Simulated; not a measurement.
# BaZrO3: convergence and level of theory in optics

Settings are changed, step by step, from a base run on BaZrO3.

Program: an electronic-structure code. Level of theory: DFT, PBE, plane-wave PAW, default files, scalar-relativistic, independent-particle optical response without local fields. Results are calculated unless marked as measured.

### 1. Set-up

It takes space group Pm-3m (No. 221, cubic). Conventional cell: a = 4.191 Å, b = 4.191 Å, c = 4.191 Å, α = 90.00°, β = 90.00°, γ = 90.00°. Nearest to Ba lie 12 O at 2.96 Å. Zr has 6 O at 2.10 Å nearest. Nearest to O lie 2 Zr at 2.10 Å and 4 Ba at 2.96 Å. Farther neighbours and most contacts between anions are not listed.

Coordinates:

```cif
data_structure
_symmetry_space_group_name_H-M 'P 1'
_symmetry_Int_Tables_number 1
_cell_length_a 4.1913
_cell_length_b 4.1913
_cell_length_c 4.1913
_cell_angle_alpha 90.000
_cell_angle_beta 90.000
_cell_angle_gamma 90.000
_cell_volume 73.63
loop_
_atom_site_label
_atom_site_type_symbol
_atom_site_fract_x
_atom_site_fract_y
_atom_site_fract_z
_atom_site_occupancy
Ba1 Ba 0.00000 0.00000 0.00000 1
Zr2 Zr 0.50000 0.50000 0.50000 1
O3 O 0.50000 0.50000 0.00000 1
O4 O 0.50000 0.00000 0.50000 1
O5 O 0.00000 0.50000 0.50000 1
```

### 2. Spectrum

The spectrum is a sum over vertical transitions between filled and empty bands at the fixed density, so many empty bands are needed.

input.yaml reads:

```yaml
crystal:
  lattice:
    - [4.19134, 0.0, 0.0]
    - [0.0, 4.19134, 0.0]
    - [0.0, 0.0, 4.19134]
  atoms:
    - { symbol: Ba, position: [0.0, 0.0, 0.0] }
    - { symbol: Zr, position: [0.5, 0.5, 0.5] }
    - { symbol: O, position: [0.5, 0.5, 0.0] }
    - { symbol: O, position: [0.5, 0.0, 0.5] }
    - { symbol: O, position: [0.0, 0.5, 0.5] }
kpoints:
  mp_grid: { grid: [5, 5, 5] }
scf:
  occupations: { method: fixed }
hamiltonian:
  xc: pbe
  pseudopotentials: { kind: paw }
output:
  optics:
    e_range: [0, 20]
    de: 0.05
    sigma: 0.1
    nscf_kmesh: { grid: [6, 6, 6] }
    bands: { spectra_wanted_up_to: 20 }
```

Run with:

```
dft run input.yaml --threads 4 --pin off --max-ram 8192MiB --backend cpu --events-out ev --progress --plain --runs-dir out
```

Numbers of over 12 decimals in the logs are rounded to 6 here.

What it wrote:

```text
[...]
Crystal: 5 atoms, lattice volume = 73.631 Å³
Basis set: ecut = 420 eV, 1419 PW (Γ)
Bands: 25, of which v1, the nominal top of the filled ones, is band 20 counted from 1 (19 counted from 0)
[...]
Space group: Pm-3m (ITA 221), of the structure as read, at distance tolerance 4.2e-5 Å
k-points: 10 of 125
[...]
preconditioner: auto → Resta (q_TF=auto, 2.464 Å⁻¹)  ε∞=3.7  [insulator: Δε(μ)=3.333 eV  Ē_g=16.142 eV  n_scr=18 (ndim 8)  ℏωp=26.7 eV  f_vac=0.000  ε∞_Penn≈3.7]
[...]
SCF 1 converged in 10 iterations: F = -11844.669869 eV  dr2 = 7.68e-14
[...]
SCF converged after 10 iterations
Free energy (F): -11844.669869 eV
[...]
Fermi energy:    9.724840 eV
[...]
(head of the table of spectra)
# eps_inf(xx yy zz) = 4.985814 4.985814 4.985814
# eps_inf_bands = all
# eps_inf_summed_bands(xx yy zz) = 4.918994 4.918994 4.918994
# eps_inf_completed(xx yy zz) = 4.985814 4.985814 4.985814
# k_sum = mesh_cells
# eps2_relative_error = 0.0012
# eps_inf_relative_error = 0.0039
# f_sum_n_eff(xx yy zz) = 29.122111 29.122111 29.122111 of n_electrons = 40.000000
# f_sum_n_eff_momentum_only(xx yy zz) = 27.020003 27.020003 27.020003
# n_bands = 60
# n_bands_set_by = photon_energy
# valid_up_to_ev = 28.270351
# evaluated_top_ev = 78.400000
# all_electron_strengths = true
# band_completion = completed
# lanczos_steps = 7
# wanted_up_to_ev = 20.000000
# change_inside_cells = 0.0009 (estimated)
```

Run time: 6.1 s. Hardware: 4 threads of AMD EPYC 9R45, shared host; peak memory 1 GiB.

Read-outs, printed or worked out from the files:

```
electronic dielectric constant ε∞, mean over x, y and z (by symmetry where fewer were run)                                                          : 4.986
absorption onset, first axis (α over 10⁴ cm⁻¹, or the direct gap if that lies higher)                                                               : 3.490 eV
main peak of Im epsilon, first axis                                                                                                                 : 6.288 eV
centre of weight of the strongest loss peak in the window                                                                                           : 12.74 eV
photocurrent from vertical transitions in a film 500 nm thick on a perfect mirror (two passes), AM1.5G, no front reflection, all carriers collected : 0.4452 mA/cm²
least direct gap on the mesh                                                                                                                        : 3.435 eV
bands summed                                                                                                                                        : 60
spectra valid up to                                                                                                                                 : 28.27 eV
program's estimate of the k-sum error in Im epsilon                                                                                                 : 0.12 %
electrons in the f-sum                                                                                                                              : 29.12
```

The Im ε, any direction has structure finer than the step of the table below, so its rows give means over 0.5 eV, whole bins alone (the curve runs from 0 to 20 eV). Peaks (eV: height): 6.30: 9.44, 8.00: 8.03, 9.40: 7.19, 19.00: 4.70.

The Im ε, any direction by photon energy; means over each step:

```tsv
photon energy (eV)	Im ε, any direction
3.0	2.2e-5
3.5	0.189
4.0	0.961
4.5	2.32
5.0	3.60
5.5	4.89
6.0	6.70
6.5	6.71
7.0	2.80
7.5	3.69
8.0	7.22
8.5	4.58
9.0	5.02
9.5	6.83
10.0	5.58
10.5	3.97
11.0	2.64
11.5	2.05
12.0	1.27
12.5	1.17
13.0	0.907
13.5	0.777
14.0	0.993
14.5	0.702
15.0	0.663
15.5	1.14
16.0	1.96
16.5	2.36
17.0	2.83
17.5	3.51
18.0	3.58
18.5	3.56
19.0	3.87
19.5	1.93
```

### 3. Spin-orbit coupling

Spin-orbit coupling splits p, d and f bands, most on heavy atoms, and doubles the states to solve for.

This step: DFT, PBE, plane-wave PAW, default files, with spin-orbit coupling, independent-particle optical response without local fields.

Edit input.yaml of step 2 so:

```diff
@@ -17,3 +17,6 @@
   xc: pbe
-  pseudopotentials: { kind: paw }
+  pseudopotentials: { kind: paw_fr }
+magnetization:
+  noncollinear: true
+  spin_orbit: true
 output:
```

What it wrote:

```text
[...]
Crystal: 5 atoms, lattice volume = 73.631 Å³
Basis set: ecut = 420 eV, 1419 PW (Γ)
Bands: 50, of which v1, the nominal top of the filled ones, is band 40 counted from 1 (39 counted from 0)
[...]
k-points: 10 of 125
[...]
SCF 1 converged in 10 iterations: F = -11850.288798 eV  dr2 = 9.99e-13
[...]
SCF converged after 10 iterations
Magnetization: |M| = 0.0000 μB,  M = (+0.0000, +0.0000, +0.0000) μB
[...]
Free energy (F): -11850.288798 eV
[...]
Fermi energy:    9.723910 eV
[...]
(head of the table of spectra)
# eps_inf(xx yy zz) = 4.984595 4.984595 4.984595
# eps_inf_bands = all
# eps_inf_summed_bands(xx yy zz) = 4.916242 4.916242 4.916242
# eps_inf_completed(xx yy zz) = 4.984595 4.984595 4.984595
# k_sum = mesh_cells
# eps2_relative_error = 0.0012
# eps_inf_relative_error = 0.0040
# f_sum_n_eff(xx yy zz) = 29.033346 29.033346 29.033346 of n_electrons = 40.000000
# f_sum_n_eff_momentum_only(xx yy zz) = 26.933288 26.933288 26.933288
# n_bands = 119
# n_bands_set_by = photon_energy
# valid_up_to_ev = 28.272230
# evaluated_top_ev = 78.400000
# all_electron_strengths = true
# band_completion = completed
# lanczos_steps = 7
# wanted_up_to_ev = 20.000000
# change_inside_cells = 0.0007 (estimated)
```

Wall time 43 s (4 threads); peak memory 2.4 GiB; 2.8 min of CPU time.

This step gave:

- electronic dielectric constant ε∞, mean over x, y and z (by symmetry where fewer were run): 4.985
- absorption onset, first axis (α over 10⁴ cm⁻¹, or the direct gap if that lies higher): 3.487 eV
- main peak of Im epsilon, first axis: 6.289 eV
- photocurrent from vertical transitions in a film 500 nm thick on a perfect mirror (two passes), AM1.5G, no front reflection, all carriers collected: 0.4910 mA/cm²
- least direct gap on the mesh: 3.368 eV
- bands summed: 119
- electrons in the f-sum: 29.03

The Im ε has structure finer than the step of the table below, so its rows give means over 0.5 eV, whole bins alone (the curve runs from 0 to 20 eV). Peaks (eV: height): base run 6.30: 9.44, 8.00: 8.03, 9.40: 7.19, 19.00: 4.70; spin-orbit coupling 6.30: 9.39, 8.00: 7.92, 9.40: 7.24, 18.40: 4.13.

The runs together. The Im ε by photon energy; means over each step:

```tsv
photon energy (eV)	base run	spin-orbit coupling
3.0	2.2e-5	1.1e-4
3.5	0.189	0.193
4.0	0.961	0.961
4.5	2.32	2.32
5.0	3.60	3.60
5.5	4.89	4.89
6.0	6.70	6.69
6.5	6.71	6.70
7.0	2.80	2.83
7.5	3.69	3.71
8.0	7.22	7.18
8.5	4.58	4.60
9.0	5.02	4.99
9.5	6.83	6.85
10.0	5.58	5.54
10.5	3.97	4.02
11.0	2.64	2.66
11.5	2.05	2.07
12.0	1.27	1.30
12.5	1.17	1.15
13.0	0.907	1.000
13.5	0.777	0.884
14.0	0.993	0.941
14.5	0.702	0.777
15.0	0.663	0.908
15.5	1.14	1.24
16.0	1.96	1.87
16.5	2.36	2.39
17.0	2.83	2.83
17.5	3.51	3.13
18.0	3.58	3.31
18.5	3.56	3.63
19.0	3.87	2.41
19.5	1.93	1.96
```

ε∞ hardly moves (4.986 to 4.985), the least direct gap goes from 3.43 to 3.37 eV, the onset stays at 3.49 eV and the main peak stays at 6.29 eV, at 7.1 times the base run's time.

### 4. What came out

| Property | Result |
| --- | --- |
| electronic dielectric constant ε∞, mean over x, y and z (by symmetry where fewer were run) (independent particles) | 4.99 |
| absorption onset, first axis (α over 10⁴ cm⁻¹, or the direct gap if that lies higher) | 3.49 eV |
| main peak of Im epsilon, first axis | 6.29 eV |
| centre of weight of the strongest loss peak in the window, first axis | 12.7 eV |
| photocurrent from vertical transitions in a film 500 nm thick on a perfect mirror (two passes), AM1.5G, no front reflection, all carriers collected | 0.445 mA/cm² |

**Reading.** ε∞ changes by under 1 % in “spin-orbit coupling”. The absorption coefficient passes 10⁴ cm⁻¹ at 3.49 eV, in the ultraviolet, so the visible is passed. Excitons and phonon-assisted transitions are missing, and so are local fields; PBE gaps are as a rule too small, which pulls the onset down and ε∞ up. In the base run ε includes the program's bounded estimate of what the bands above those summed add. Spin-orbit coupling is left out of the base run although heavy atoms are present.

[Logs are printed without paths, hosts, clocks, repeated set-up lines and the standing remarks that a program may print on its own settings, such as how far it seeks lower states.]

[Hosts, paths, dates, database ids (printed as entryN), source tags and the programs' standing remarks are cut or masked in the printed files.]
